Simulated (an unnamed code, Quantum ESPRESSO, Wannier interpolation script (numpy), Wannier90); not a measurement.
## Spin Hall response of Sn

Aim: the intrinsic spin Hall conductivity of Sn and its change with filling.

Main program and level: unnamed code; PBE, plane waves, spinors with spin–orbit coupling; Wannier interpolation.

Most raw output is cut from this account.

The database entry behind the starting cell differs from later determinations by our own check (about 0.3 % short, nanocrystals), so it need not match the best structure at ambient conditions.

## (1) Set-up

Symmetry: Fd-3m, No. 227, cubic system. The conventional cell has a = 6.467 Å, b = 6.467 Å, c = 6.467 Å, α = 90.00°, β = 90.00°, γ = 90.00°. Nearest to Sn lie 4 Sn at 2.80 Å.

Coordinates:

```cif
data_structure
_symmetry_space_group_name_H-M 'P 1'
_symmetry_Int_Tables_number 1
_cell_length_a 4.5726
_cell_length_b 4.5726
_cell_length_c 4.5726
_cell_angle_alpha 60.000
_cell_angle_beta 60.000
_cell_angle_gamma 60.000
_cell_volume 67.61
loop_
_atom_site_label
_atom_site_type_symbol
_atom_site_fract_x
_atom_site_fract_y
_atom_site_fract_z
_atom_site_occupancy
Sn1 Sn 0.00000 0.00000 0.00000 1
Sn2 Sn 0.25000 0.25000 0.25000 1
```

The cell is taken from the Crystallography Open Database. This is not the structure that the element takes at ambient conditions.

## (2) SCF on spinors

Without spin–orbit coupling the spin Hall conductivity of a non-magnetic crystal vanishes, so the run uses two-component states. It also sets the energy scale for the windows of the Wannier step. A path through the zone is solved too, as a test for the model.

File input.yaml:

```yaml
crystal:
  lattice:
    - [0.0, 3.2333428, 3.2333428]
    - [3.2333428, 0.0, 3.2333428]
    - [3.2333428, 3.2333428, 0.0]
  atoms:
    - { symbol: Sn, position: [0.0, 0.0, 0.0] }
    - { symbol: Sn, position: [0.25, 0.25, 0.25] }
kpoints:
  mp_grid: { grid: [6, 6, 6] }
  band_path:
    path:
      - [0.0, 0.0, 0.0]
      - [0.5, 0.0, 0.5]
      - [0.625, 0.25, 0.625]
      - [0.375, 0.375, 0.75]
      - [0.0, 0.0, 0.0]
      - [0.5, 0.5, 0.5]
    npoints: 15
scf:
  occupations: { method: fermi_dirac, width: 0.05 }
  n_extra_bands: 10
  max_iter: 120
hamiltonian:
  xc: pbe
magnetization:
  noncollinear: true
  spin_orbit: true
output:
  write_bands: true
  eigenvalues: true
checkpoint:
  write: ck
basis:
  ecutrho_ratio: 12
```

Started as:

```bash
$ dft run input.yaml --threads 2 --pin off --max-ram 6144MiB --backend cpu --events-out ev --progress --plain --runs-dir out
```

The job ended after 17 s (2 threads of Intel Xeon at 2.70GHz, shared host; peak memory 0.64 GiB).

Numbers from this step:

* Fermi energy: 7.952 eV

The run, held to time reversal, converged; its Fermi energy lies at 7.95 eV on this program's zero.

## (3) Wannier functions

Hall sums need up to millions of k-points, far too many to solve directly. Wannier functions carry the Hamiltonian from a coarse mesh to any point. States in the frozen window are kept exactly on the mesh, and the wide outer window gives the s and p orbitals states to project on.

Trial orbitals: Sn 5s and Sn 5p (16 spinor functions). The windows are counted from the Fermi energy of the run before: outer to 12.8 eV above it, frozen to 2.0 eV.

input.yaml, the sections that differ from step 2:

```yaml
kpoints:
  mp_grid: { grid: [6, 6, 6] }
checkpoint:
  read: ck
output:
  wannier:
    kmesh: [4, 4, 4]
    projections: [{ species: Sn, l: s, shell: 5 }, { species: Sn, l: p, shell: 5 }]
    seedname: w
    disentanglement: { window: [-2.85, 20.72], frozen_window: [-2.85, 9.93] }
# crystal, scf, hamiltonian, magnetization, basis: as in step 2
```

Elapsed: 27 s, on 2 threads; peak memory 0.65 GiB; 49 s of CPU time.

The run warns that some states missed the solver's threshold; the test on the path below shows whether that reached the model.

The run wrote the overlaps, projections and energies for the next step.

## (4) Berry-phase sums

The spin Berry curvature peaks sharply where spin–orbit coupling splits states near the Fermi energy, so the sum is repeated on finer meshes, and a temperature smooths the occupation step.

A script picks the subspace from the projections, lowers the spread by a short descent, and takes spin and orbital operators from the orthonormalised projections. Pairs of states closer than 0.02 eV are damped in the spin and orbital sums (the key broadening serves the optics alone). Meshes are rounded to multiples of the Wannier mesh, and the results are averaged over the point group, which imposes its zeros and equalities. The tops of the windows are set anew from the energies on the Wannier mesh. 

File berry.in:

```
seed = w
model = projections
fermi_energy = 7.95181
temperature = 300
threads = 2
electrons = 8
meshes = 28 28 28  56 56 56  84 84 84
reduce_mesh = true
outer_window = -2.85 18.86
frozen_window = -2.85 10.18
subspace_iterations = 15
spread_steps = 150
start = atomic
broadening = 0.1
bands_file = bands.tsv
path = 0 0 0  0.5 0 0.5  0.625 0.25 0.625  0.375 0.375 0.75  0 0 0  0.5 0.5 0.5
check_window = 1.5
```

Started as:

```bash
$ python berry.py berry.in
```

The job ended after 28 s (2 threads; peak memory 0.15 GiB; 50 s of CPU time).

The model misses the run's bands near the Fermi energy by more than 50 meV r.m.s. or 400 meV, so its sums are not taken as properties.

Read from the output:

```
least singular value of the projections            : 0.3383
miss along the path near the Fermi energy, r.m.s.  : 0.06282 eV
miss along the path near the Fermi energy, largest : 0.2558 eV
```

## (5) A variant

One choice of the model is changed to see whether the results hang on it: neither subspace iterations nor spread descent (projections alone).

berry.in, as its differences from that of step 4:

```diff
@@ -6,3 +6,3 @@
 electrons = 8
-meshes = 28 28 28  56 56 56  84 84 84
+meshes = 28 28 28  56 56 56
 reduce_mesh = true
@@ -10,6 +10,6 @@
 frozen_window = -2.85 10.18
-subspace_iterations = 15
-spread_steps = 150
 start = atomic
 broadening = 0.1
+spread_steps = 0
+subspace_iterations = 0
 bands_file = bands.tsv
```

Started as:

```bash
$ python berry.py berry.in
```

Elapsed: 18 s, on 2 threads; peak memory 0.15 GiB; 29 s of CPU time.

Numbers from this step:

```yaml
gauge_invariant_spread: 30.28 Å²
miss_along_the_path_near_the_fermi_energy_r_m_s: 0.06032 eV
miss_along_the_path_near_the_fermi_energy_largest: 0.3911 eV
total_spread: 46.27 Å²
```

The miss along the path goes from 63 to 60 meV r.m.s. That is beyond the limits, so its sums don't count.

## (6) Another try

The frozen window is ended under the Fermi energy on purpose, to show what it protects.

berry.in, as its differences from that of step 5:

```diff
@@ -9,7 +9,7 @@
 outer_window = -2.85 18.86
-frozen_window = -2.85 10.18
+subspace_iterations = 15
+spread_steps = 150
 start = atomic
 broadening = 0.1
-spread_steps = 0
-subspace_iterations = 0
+frozen_window = -2.85 7.45
 bands_file = bands.tsv
```

Started as:

```bash
$ python berry.py berry.in
```

It took 20 s on 2 threads; peak memory 0.15 GiB.

Read from the output:

```yaml
gauge_invariant_spread: 25.88 Å²
miss_along_the_path_near_the_fermi_energy_r_m_s: 0.4582 eV
miss_along_the_path_near_the_fermi_energy_largest: 1.106 eV
total_spread: 39.11 Å²
```

The miss along the path goes from 63 to 458 meV r.m.s. This model isn't held to the run's states at the Fermi energy, so its sums don't count.

## (7) Results

```yaml
hall_conductivities: none obtained
```

**Reading.** No Hall value is taken from this chain: the model missed its limits, as told above.

[Logs and program files are shortened in this print: banners, set-up blocks, solver, clock and traceback lines can be left out without a mark of their own.]

[Logs are printed without paths, hosts, clocks, repeated set-up lines and the standing remarks that a program may print on its own settings, such as how far it seeks lower states.]

[Hosts, paths, dates, database ids (printed as entryN), source tags and the programs' standing remarks are cut or masked in the printed files.]

[Where a cell is said to come from a database of computed structures, the database is the Materials Project.]

[Lattice constants of own cells that a recipe calls measured were typed without a cited source.]

[This study's Quantum ESPRESSO runs used version 7.5.]
